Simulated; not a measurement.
# ESR parameters of LiVSi2O6

Wanted: g, the zero-field splitting and the hyperfine couplings of LiVSi2O6.

Calculated with an electronic-structure code; DFT, PBE+U, plane-wave PAW, PAW set soft_2, collinear spin, scalar-relativistic.

## Step 1: The starting structure

It takes space group C2/c (No. 15, monoclinic). The conventional cell has a = 9.630 Å, b = 8.585 Å, c = 5.308 Å, α = 90.00°, β = 109.72°, γ = 90.00°. Nearest to V lie 6 O at 1.92 to 2.07 Å. Si has 4 O at 1.59 to 1.63 Å nearest. Nearest to O lie 2 Si at 1.63 Å and 1 Li at 2.44 Å. Nearest to O lie 1 Si at 1.59 Å and 1 V at 1.92 Å and 1 Li at 2.18 Å. O has 1 Si at 1.63 Å and 1 Li at 2.06 Å and 2 V at 2.06 to 2.07 Å nearest. Li has 6 O at 2.06 to 2.44 Å nearest. Farther neighbours and most contacts between anions are not listed.

The structure is an entry of the Crystallography Open Database.

The 2 V moments of the cell that is run start parallel. In a paramagnet exchange averages the ions' tensors into one line, which the cell's tensor stands for; it tells nothing where the spins pair up instead.

## Step 2: Spin density and spin-orbit coupling

One collinear run gives the spin density, also at the nuclei; a second pass then couples the two spin channels by spin-orbit coupling for several directions of the moment, which gives orbital moments and direction energies. U = 3 eV on V is meant to offset the tendency of semilocal functionals to spread the spin.

The input, input.yaml:

```yaml
crystal:
  lattice:
    - [4.81495, -4.2925, 0.0]
    - [4.81495, 4.2925, 0.0]
    - [-1.7905958711, 0.0, 4.9965433768]
  atoms:
    - { symbol: V, position: [0.90594, 0.09406, 0.25], spin: 2.0 }
    - { symbol: V, position: [0.09406, 0.90594, 0.75], spin: 2.0 }
    - { symbol: Si, position: [0.79384, 0.6125, 0.23103] }
    - { symbol: Si, position: [0.3875, 0.20616, 0.26897] }
    - { symbol: Si, position: [0.20616, 0.3875, 0.76897] }
    - { symbol: Si, position: [0.6125, 0.79384, 0.73103] }
    - { symbol: O, position: [0.64714, 0.64142, 0.94193] }
    - { symbol: O, position: [0.35858, 0.35286, 0.55807] }
    - { symbol: O, position: [0.35286, 0.35858, 0.05807] }
    - { symbol: O, position: [0.64142, 0.64714, 0.44193] }
    - { symbol: O, position: [0.89068, 0.37116, 0.17301] }
    - { symbol: O, position: [0.62884, 0.10932, 0.32699] }
    - { symbol: O, position: [0.10932, 0.62884, 0.82699] }
    - { symbol: O, position: [0.37116, 0.89068, 0.67301] }
    - { symbol: O, position: [0.20297, 0.03025, 0.15523] }
    - { symbol: O, position: [0.96975, 0.79703, 0.34477] }
    - { symbol: O, position: [0.79703, 0.96975, 0.84477] }
    - { symbol: O, position: [0.03025, 0.20297, 0.65523] }
    - { symbol: Li, position: [0.2654, 0.7346, 0.25] }
    - { symbol: Li, position: [0.7346, 0.2654, 0.75] }
magnetization:
  spin_polarized: true
kpoints:
  mp_grid: { grid: [3, 3, 3] }
scf:
  lower_state_search: "off"
  occupations: { method: fermi_dirac, width: 0.01 }
hamiltonian:
  xc: pbe
  hubbard: [{ species: V, l: d, u_eff: 3 }]
output:
  efg:
    contact_densities: true
    quadrupole_moments_barn: { V: -0.052, O: -0.02558, Li: -0.0401 }
  forces: true
  eigenstates:
    nscf_kmesh: { grid: [3, 3, 3] }
    top_band: c96
    magnetocrystalline_anisotropy:
      directions: [[1, 0, 0], [0, 1, 0], [0, 0, 1], [1, 1, 0], [1, 0, 1], [0, 1, 1]]
# [... lines on directions and stored grids left out ...]
```

Run with:

```sh
$ dft run input.yaml --threads 4 --pin off --max-ram 8192MiB --backend cpu --events-out ev --progress --plain --runs-dir out
```

Numbers of over 12 decimals in the logs are rounded to 6 here.

Output:

```text
[...]
Engine: dft, aarch64-unknown-linux-gnu
Pseudopotentials: kind: paw
Pseudopotential: V, paw, valence charge 13, recommended cutoff 420 eV (normal), V.paw
Pseudopotential: Si, paw, valence charge 4, recommended cutoff 420 eV (normal), Si.paw
Pseudopotential: O, paw, valence charge 6, recommended cutoff 420 eV (normal), O.paw
Pseudopotential: Li, paw, valence charge 3, recommended cutoff 420 eV (normal), Li.paw
Functional definition: PBE
  parameter kappa = 0.804
  parameter beta = 0.066725
  exchange = pbe_x(kappa = kappa, mu = beta*pi^2/3)
  correlation = pbe_c(beta = beta)
Crystal: 20 atoms, lattice volume = 206.539 Å³
Basis set: ecut = 420 eV, 4031 PW (Γ), exchange–correlation on 90×90×72 points (8 copies of the dense FFT grid, shifted against one another)
Bands: 82, of which v1, the nominal top of the filled ones, is band 60 counted from 1 (59 counted from 0)
Symmetry: 4 space group operations
Space group: C2/c (ITA 15), of the structure as read, at distance tolerance 5.9e-5 Å
Magnetic group: BNS 15.85 (UNI 92), of the structure as read, at distance tolerance 5.9e-5 Å
k-points: 10 of 27
Non-local potential: V, projectors of the file, l = 0: 3, l = 1: 2, l = 2: 3, l = 3: 1
Non-local potential: Si, projectors of the file, l = 0: 2, l = 1: 2, l = 2: 2
Non-local potential: O, projectors of the file, l = 0: 2, l = 1: 2, l = 2: 1
Non-local potential: Li, projectors of the file, l = 0: 3, l = 1: 2, l = 2: 1
PAW form: soft (Blöchl's): semilocal exchange-correlation on the pseudo side does not see the compensation charge
PAW one-centre angular grid: V, 590 points (default); XC on 64 Gauss nodes
PAW one-centre angular grid: Si, 110 points (default); XC on 64 Gauss nodes
PAW one-centre angular grid: O, 110 points (default); XC on 64 Gauss nodes
PAW one-centre angular grid: Li, 110 points (default); XC on 64 Gauss nodes
Initial density: superposition of atomic densities (chi_scale 0.1, normalization cell, long waves kept (reshape's long-wave potential 0.33 eV rms))
Starting moments: Σ|m| = 4 μB on 2 of 20 sites
Initial wavefunctions: pseudopotential atomic-orbital guess
Functional: x = pbe(κ = 0.804, μ = 0.219515), c = pbe(β = 0.066725)
SCF iter   1: F=—  HF=-15614.468261 eV  |F-HF|=—  |Δ(HF+E_count)|=         —  Δρ=1.05e-1 (↑1.05e-1 ↓5.69e-2)  dr2=8.89e1  dr2_m=1.94e0  M=5.129 μB ∫|m|=6.335 μB  β_m=1.00  ethr=3.10e-3  ⟨swp⟩=6.2  Hψ=6667  notcnv=0  defer=61
preconditioner: auto → Kerker (q_TF=auto, 2.492 Å⁻¹)  [metal: Δε(μ)=0.018 eV  Ē_g=14.167 eV  σ=0.010 eV  W_gap=0.40  n_scr=52 (ndim 8)  ℏωp=25.8 eV  f_vac=0.000  D(μ)=12.33/eV (n_scr^D=124)]
spin=Collinear: Kerker preconditioning applied to the charge; magnetization (m = ρ↑ − ρ↓) channel mixes plain (no charge-response kernel on spin).
SCF iter   2: F=—  HF=-15606.768887 eV  |F-HF|=—  |Δ(HF+E_count)|=    7.70e0  Δρ=4.35e-2 (↑4.35e-2 ↓4.07e-2)  dr2=1.70e1  dr2_m=5.68e-1  M=4.000 μB ∫|m|=5.126 μB  β_m=0.30  ethr=3.10e-3  ⟨swp⟩=3.0  Hψ=3337  notcnv=0  defer=315
preconditioner: auto → Resta (q_TF=auto, 2.492 Å⁻¹)  ε∞=4.1  [insulator: Δε(μ)=0.128 eV  Ē_g=14.751 eV  σ=0.010 eV  W_gap=1.00  n_scr=52 (ndim 8)  ℏωp=25.8 eV  f_vac=0.000  D(μ)=0.04/eV (n_scr^D=0)  ε∞_Penn≈4.1]
spin=Collinear: Resta preconditioning applied to the charge; magnetization (m = ρ↑ − ρ↓) channel mixes plain (no charge-response kernel on spin).
SCF iter   3: F=—  HF=-15604.500878 eV  |F-HF|=—  |Δ(HF+E_count)|=    2.27e0  Δρ=2.58e-2 (↑2.58e-2 ↓2.39e-2)  dr2=6.57e0  dr2_m=3.37e-1  M=4.000 μB ∫|m|=4.999 μB  β_m=0.30  ethr=3.10e-3  ⟨swp⟩=2.0  Hψ=2625  notcnv=0  defer=315
SCF iter   4: F=—  HF=-15603.891337 eV  |F-HF|=—  |Δ(HF+E_count)|=   6.10e-1  Δρ=1.88e-2 (↑1.88e-2 ↓1.66e-2)  dr2=1.64e0  dr2_m=2.59e-1  M=4.000 μB ∫|m|=4.742 μB  β_m=0.30  ethr=3.10e-3  ⟨swp⟩=2.4  Hψ=2559  notcnv=0  defer=329
SCF iter   5: F=—  HF=-15604.011316 eV  |F-HF|=—  |Δ(HF+E_count)|=   1.20e-1  Δρ=1.43e-2 (↑1.43e-2 ↓8.10e-3)  dr2=2.44e-1  dr2_m=1.96e-1  M=4.000 μB ∫|m|=4.515 μB  β_m=0.30  ethr=1.37e-3  ⟨swp⟩=3.5  Hψ=2647  notcnv=0  defer=324
SCF iter   6: F=—  HF=-15604.228148 eV  |F-HF|=—  |Δ(HF+E_count)|=   2.17e-1  Δρ=9.81e-3 (↑9.81e-3 ↓6.56e-3)  dr2=1.14e-1  dr2_m=1.07e-1  M=4.000 μB ∫|m|=4.457 μB  β_m=0.30  ethr=2.03e-4  ⟨swp⟩=2.0  Hψ=1985  notcnv=0  defer=330
SCF iter   7: F=—  HF=-15604.338255 eV  |F-HF|=—  |Δ(HF+E_count)|=   1.10e-1  Δρ=6.13e-3 (↑4.50e-3 ↓6.13e-3)  dr2=1.09e-2  dr2_m=5.08e-2  M=4.000 μB ∫|m|=4.430 μB  β_m=1.00  ethr=9.46e-5  ⟨swp⟩=2.9  Hψ=3043  notcnv=0  defer=330
SCF iter   8: F=—  HF=-15604.413006 eV  |F-HF|=—  |Δ(HF+E_count)|=   7.48e-2  Δρ=1.32e-3 (↑1.32e-3 ↓7.38e-4)  dr2=2.66e-3  dr2_m=1.66e-3  M=4.000 μB ∫|m|=4.353 μB  β_m=0.30  ethr=9.04e-6  ⟨swp⟩=3.3  Hψ=2944  notcnv=0  defer=330
SCF iter   9: F=—  HF=-15604.445077 eV  |F-HF|=—  |Δ(HF+E_count)|=   3.21e-2  Δρ=1.22e-3 (↑1.22e-3 ↓6.95e-4)  dr2=1.48e-3  dr2_m=1.61e-3  M=4.000 μB ∫|m|=4.327 μB  β_m=0.30  ethr=2.22e-6  ⟨swp⟩=2.5  Hψ=2309  notcnv=0  defer=330
Mixer restart at iter 9: flushing history
spin-set hold released at iteration 9 (site moments contracting): the magnetisation degrees of freedom join the quasi-Newton model from the next iteration; the mixer history was flushed
[...]
SCF iter  12: F=—  HF=-15604.482778 eV  |F-HF|=—  |Δ(HF+E_count)|=   3.56e-4  Δρ=2.76e-4 (↑2.54e-4 ↓2.76e-4)  dr2=3.52e-4  dr2_m=2.95e-5  M=4.000 μB ∫|m|=4.239 μB  β_m=0.81  ethr=1.89e-7  ⟨swp⟩=2.5  Hψ=2917  notcnv=0  defer=330
SCF iter  13: F=—  HF=-15604.482836 eV  |F-HF|=—  |Δ(HF+E_count)|=   5.77e-5  Δρ=1.69e-4 (↑1.69e-4 ↓2.26e-5)  dr2=1.94e-5  dr2_m=1.40e-5  M=4.000 μB ∫|m|=4.236 μB  β_m=0.90  ethr=1.89e-7  ⟨swp⟩=2.1  Hψ=2578  notcnv=0  defer=330
SCF iter  14: F=—  HF=-15604.482966 eV  |F-HF|=—  |Δ(HF+E_count)|=   1.31e-4  Δρ=1.52e-4 (↑1.52e-4 ↓2.22e-5)  dr2=1.47e-5  dr2_m=1.13e-5  M=4.000 μB ∫|m|=4.235 μB  β_m=0.95  ethr=1.62e-8  ⟨swp⟩=2.0  Hψ=2714  notcnv=0  defer=330
SCF iter  15: F=—  HF=-15604.483164 eV  |F-HF|=—  |Δ(HF+E_count)|=   1.97e-4  Δρ=1.42e-4 (↑1.42e-4 ↓5.39e-5)  dr2=2.49e-5  dr2_m=8.81e-6  M=4.000 μB ∫|m|=4.236 μB  β_m=0.24  ethr=1.22e-8  ⟨swp⟩=2.1  Hψ=2527  notcnv=0  defer=330
SCF iter  16: F=—  HF=-15604.483392 eV  |F-HF|=—  |Δ(HF+E_count)|=   2.28e-4  Δρ=1.15e-4 (↑1.15e-4 ↓2.19e-5)  dr2=7.44e-6  dr2_m=6.68e-6  M=4.000 μB ∫|m|=4.236 μB  β_m=0.23  ethr=1.22e-8  ⟨swp⟩=2.4  Hψ=2540  notcnv=0  defer=330
SCF iter  17: F=—  HF=-15604.483655 eV  |F-HF|=—  |Δ(HF+E_count)|=   2.64e-4  Δρ=9.26e-5 (↑9.26e-5 ↓2.57e-5)  dr2=7.56e-6  dr2_m=4.33e-6  M=4.000 μB ∫|m|=4.236 μB  β_m=0.72  ethr=6.20e-9  ⟨swp⟩=3.0  Hψ=2748  notcnv=0  defer=330
SCF iter  18: F=—  HF=-15604.483996 eV  |F-HF|=—  |Δ(HF+E_count)|=   3.41e-4  Δρ=5.95e-5 (↑5.95e-5 ↓2.36e-5)  dr2=7.95e-6  dr2_m=1.67e-6  M=4.000 μB ∫|m|=4.237 μB  β_m=0.86  ethr=6.20e-9  ⟨swp⟩=3.1  Hψ=3845  notcnv=0  defer=330
SCF iter  19: F=—  HF=-15604.484012 eV  |F-HF|=—  |Δ(HF+E_count)|=   1.60e-5  Δρ=1.61e-5 (↑1.61e-5 ↓6.22e-6)  dr2=3.02e-7  dr2_m=1.53e-7  M=4.000 μB ∫|m|=4.238 μB  β_m=0.91  ethr=6.20e-9  ⟨swp⟩=2.1  Hψ=2685  notcnv=0  defer=330
SCF iter  20: F=—  HF=-15604.484013 eV  |F-HF|=—  |Δ(HF+E_count)|=   9.15e-7  Δρ=8.99e-6 (↑8.99e-6 ↓5.45e-6)  dr2=2.15e-7  dr2_m=2.95e-8  M=4.000 μB ∫|m|=4.238 μB  β_m=0.88  ethr=2.52e-10  ⟨swp⟩=2.8  Hψ=2565  notcnv=0  defer=330
SCF iter  21: F=-15604.484013 eV  HF=-15604.484013 eV  |F-HF|=2.24e-8  |Δ(HF+E_count)|=   8.67e-8  Δρ=4.43e-6 (↑4.43e-6 ↓2.55e-6)  dr2=5.39e-8  dr2_m=4.88e-9  M=4.000 μB ∫|m|=4.238 μB  ethr=8.33e-11  ⟨swp⟩=15.0  Hψ=13076  notcnv=0
SCF 1 converged in 21 iterations: F = -15604.484013 eV  dr2 = 5.39e-8
  greatest PAW one-centre occupation: 1.000 electrons in one spin orbital (limit 2), on the Li atom at site 19 (counted from 0), in its partial waves of l = 0
NSCF: frozen V_eff on 10 k-points
Magnetocrystalline anisotropy: 0 of 10 k-points coupled
Magnetocrystalline anisotropy: 10 of 10 k-points coupled
SCF converged after 21 iterations
Magnetization: 4.0000 μB (62.0000 up, 58.0000 down)
Absolute magnetization: 4.2356 μB (∫|ρ↑−ρ↓|, with the PAW one-centre terms)
Spin contamination: 0.0170 ħ² per cell (⟨S²⟩ above its minimum at these occupations)
Per-site moments (μB) at R_I (Å): [(1.496780, 0.791203), (1.496780, 0.791203), (0.001368, 0.657624), (0.001368, 0.657624), (0.001368, 0.657624), (0.001368, 0.657624), (-0.000349574, 0.671211), (-0.000349574, 0.671211), (-0.000349574, 0.671211), (-0.000349574, 0.671211), (-0.00351434, 0.657624), (-0.00351434, 0.657624), (-0.00351434, 0.657624), (-0.00351434, 0.657624), (-0.00142127, 0.674140), (-0.00142127, 0.674140), (-0.00142127, 0.674140), (-0.00142127, 0.674140), (0.000635024, 0.851159), (0.000635024, 0.851159)]
Free energy (F): -15604.484013 eV
Harris-Foulkes:  -15604.484013 eV  (|F-HF|=2.24e-8)
Internal energy: -15604.484013 eV  (E = F + TS)
E sigma→0 (E₀):  -15604.484013 eV
Fermi energy:    8.203578 eV
[...]
--- Forces (eV/Å), atoms counted from 1 ---
  atom   1  V      0.00000000    -0.06553597     0.00000000
  atom   2  V     -0.00000000     0.06553597    -0.00000000
  atom   3  Si     0.16852224     0.00119910     0.09393550
  atom   4  Si    -0.16852224     0.00119910    -0.09393550
  atom   5  Si    -0.16852224    -0.00119910    -0.09393550
  atom   6  Si     0.16852224    -0.00119910     0.09393550
  atom   7  O     -0.33104488    -0.02931699    -0.13994411
  atom   8  O      0.33104488    -0.02931699     0.13994411
  atom   9  O      0.33104488     0.02931699     0.13994411
  atom  10  O     -0.33104488     0.02931699    -0.13994411
  atom  11  O      0.00224937    -0.25399154    -0.22598778
  atom  12  O     -0.00224937    -0.25399154     0.22598778
  atom  13  O     -0.00224937     0.25399154     0.22598778
  atom  14  O      0.00224937     0.25399154    -0.22598778
  atom  15  O     -0.26997015    -0.17910159     0.10023556
  atom  16  O      0.26997015    -0.17910159    -0.10023556
  atom  17  O      0.26997015     0.17910159    -0.10023556
  atom  18  O     -0.26997015     0.17910159     0.10023556
  atom  19  Li    -0.00000000     0.08019132    -0.00000000
  atom  20  Li     0.00000000    -0.08019132     0.00000000
  max |Σ_I F_I| component: 5.55e-17 eV/Å
--- PAW observables at the nuclei: V_zz in 10²¹ V/m², potentials from the cell's mean, atoms counted from 1 ---
  atom   1  V  V_zz =    -8.639875   η = 0.0627   by run symmetry: allowed   C_q = +10.8634 MHz
            electrostatic potential = -2688.391621 V   contact ρ = 66001.394180 e/Å³   contact ρ_s (e/Å³): all electrons -1.623713, valence +1.535640
  atom   2  V  V_zz =    -8.639875   η = 0.0627   by run symmetry: allowed   C_q = +10.8634 MHz
            electrostatic potential = -2688.391621 V   contact ρ = 66001.394180 e/Å³   contact ρ_s (e/Å³): all electrons -1.623713, valence +1.535640
[...]
atom  11  O  V_zz =    +6.058842   η = 0.2363   by run symmetry: allowed   C_q = -3.7475 MHz
            electrostatic potential = -622.764134 V   contact ρ = 2155.147040 e/Å³   contact ρ_s (e/Å³): all electrons -0.113303, valence -0.114419
  atom  12  O  V_zz =    +6.058842   η = 0.2363   by run symmetry: allowed   C_q = -3.7475 MHz
            electrostatic potential = -622.764134 V   contact ρ = 2155.147040 e/Å³   contact ρ_s (e/Å³): all electrons -0.113303, valence -0.114419
  atom  13  O  V_zz =    +6.058842   η = 0.2363   by run symmetry: allowed   C_q = -3.7475 MHz
            electrostatic potential = -622.764134 V   contact ρ = 2155.147040 e/Å³   contact ρ_s (e/Å³): all electrons -0.113303, valence -0.114419
  atom  14  O  V_zz =    +6.058842   η = 0.2363   by run symmetry: allowed   C_q = -3.7475 MHz
            electrostatic potential = -622.764134 V   contact ρ = 2155.147040 e/Å³   contact ρ_s (e/Å³): all electrons -0.113303, valence -0.114419
[...]
--- Band table (eV; the first three rows and the last of 20) ---
[...]
Occupation matrices written to <dir>
```

Wall time 2.6 min (4 threads of Arm Neoverse N1, shared host); peak memory 1.3 GiB.

The cell carries 4.00 μB, S = 1 on each ion. V (atom 2) has 6 O at 1.92 to 2.07 Å round it and 1.50 μB in its sphere.

The spin-orbit pass, by direction of the magnetisation (its table summed over the atoms):

| direction | energy (meV) | orbital moment (μB) | on atom 1 (μB) |
| --- | --- | --- | --- |
| [1 0 0] | 0.0000 | -0.1617 | -0.0802 |
| [0 1 0] | 0.0086 | -0.1608 | -0.0793 |
| [0 0 1] | 0.4237 | -0.0211 | -0.0101 |
| [1 1 0] | 0.0044 | -0.1613 | -0.0797 |
| [1 0 1] | 0.3383 | -0.0454 | -0.0221 |
| [0 1 1] | 0.2160 | -0.0910 | -0.0447 |

With g(n) = 2.0023 + L(n)/S, L and S summed over the cell's ions (S = 2), fitted to a symmetric tensor and averaged over the point group, the principal values are:

| g | axis x | axis y | axis z |
| --- | --- | --- | --- |
| 1.9146 | 0.96 | 0.00 | -0.29 |
| 1.9219 | 0.00 | 1.00 | 0.00 |
| 1.9986 | 0.29 | 0.00 | 0.96 |

The direction energies per ion, fitted to a tensor and divided by S(S − 1/2), give D = +3.8 cm⁻¹ (+114 GHz), E = +0.176 cm⁻¹ (+5.26 GHz).

Isotropic hyperfine couplings from the spin density at the nuclei:

| atom | nucleus | atoms with this value | A_iso (MHz) |
| --- | --- | --- | --- |
| 1 | ⁵¹V | 2 | -141.5 |
| 3 | ²⁹Si | 4 | -6.8 |
| 11 | ¹⁷O | 4 | 5.1 |
| 15 | ¹⁷O | 4 | 4.6 |
| 19 | ⁷Li | 2 | 1.6 |
| 7 | ¹⁷O | 4 | -0.4 |

The ion's own value rests on core polarisation and comes out too small in this program at this level.

## Step 3: Levels and settings side by side

No level is known beforehand to be right for these quantities, so U and numerical settings are varied. Also left out: PBE and LDA, where the gap closes (under 0.06 eV), so that a single-ion reading fails.

Times are on 4 threads of Arm Neoverse N1, shared host.

| run | mesh | time | moment (μB) | g₁ | g₂ | g₃ | D (MHz) | A_iso ⁵¹V (MHz) | A_iso ²⁹Si (MHz) |
| --- | --- | --- | --- | --- | --- | --- | --- | --- | --- |
| PBE+U V 3 eV | 3×3×3 | 2.6 min | 2.00 | 1.9146 | 1.9219 | 1.9986 | 1.1e5 | -141.5 | -6.8 |
| PBE+U V 4 eV | 3×3×3 | 2.6 min | 2.00 | 1.9144 | 1.9213 | 1.9985 | 1.1e5 | -141.6 | -6.2 |
| PBE+U V 3 eV, 50 % more empty bands | 3×3×3 | 2.8 min | 2.00 | 1.9147 | 1.9219 | 1.9986 | 1.1e5 | -141.5 | -6.8 |

## Step 4: What came out

```yaml
spin: S = 1 on V (as for V³⁺ d²), 6 O at 1.92 to 2.07 Å
g: 1.9146, 1.9219, 1.9986
d: +3.8 cm⁻¹ (+114 GHz)
e: +0.176 cm⁻¹ (+5.26 GHz)
a_iso_on_v_atom_1: -141.5 MHz (⁵¹V)
a_iso_on_si_atom_3: -6.8 MHz (²⁹Si)
a_iso_on_o_atom_11: 5.1 MHz (¹⁷O)
a_iso_on_o_atom_15: 4.6 MHz (¹⁷O)
```

As a paramagnet of local spins, LiVSi2O6 has S = 1 on each ion and g = 1.9146, 1.9219, 1.9986, with D = +3.8 cm⁻¹ (+114 GHz) (PBE+U V 3 eV); the run puts the contact coupling on V at -141 MHz. The shift is negative: in a shell less than half full the orbital moment opposes the spin. D > 0: the spin prefers the plane across the main axis. The mean g shift is -0.057 at U = 3 eV and -0.058 at U = 4 eV. The run with 50 % more empty bands moves g by less than 0.0001. Over the levels the principal g values move by up to 0.0006. Over the levels whose D holds up it spans +3.7 cm⁻¹ (+111 GHz) to +3.8 cm⁻¹ (+114 GHz). Orbital moments are counted in the atomic spheres alone. The contact coupling of a d ion comes from core polarisation, which the runs underestimate, at times by more than half, by the functional and perhaps by the program's treatment of the core; the orbital part of the hyperfine coupling isn't included. The parallel pattern is a device, not a claim about the crystal's order. In it the couplings also hold the fields sent by neighbouring ions, which cancel in part in other patterns, so they aren't those of a dilute ion. In a concentrated magnet the direction energies also hold anisotropic exchange.

[Logs are printed without paths, hosts, clocks, repeated set-up lines and the standing remarks that a program may print on its own settings, such as how far it seeks lower states.]

[Hosts, paths, dates, database ids (printed as entryN), source tags and the programs' standing remarks are cut or masked in the printed files.]

[A later check with an all-electron program, on Mn²⁺ in one crystal, gave about the same coupling, so for Mn the shortfall against experiment is probably not the program's treatment of the core; other ions were not checked so.]
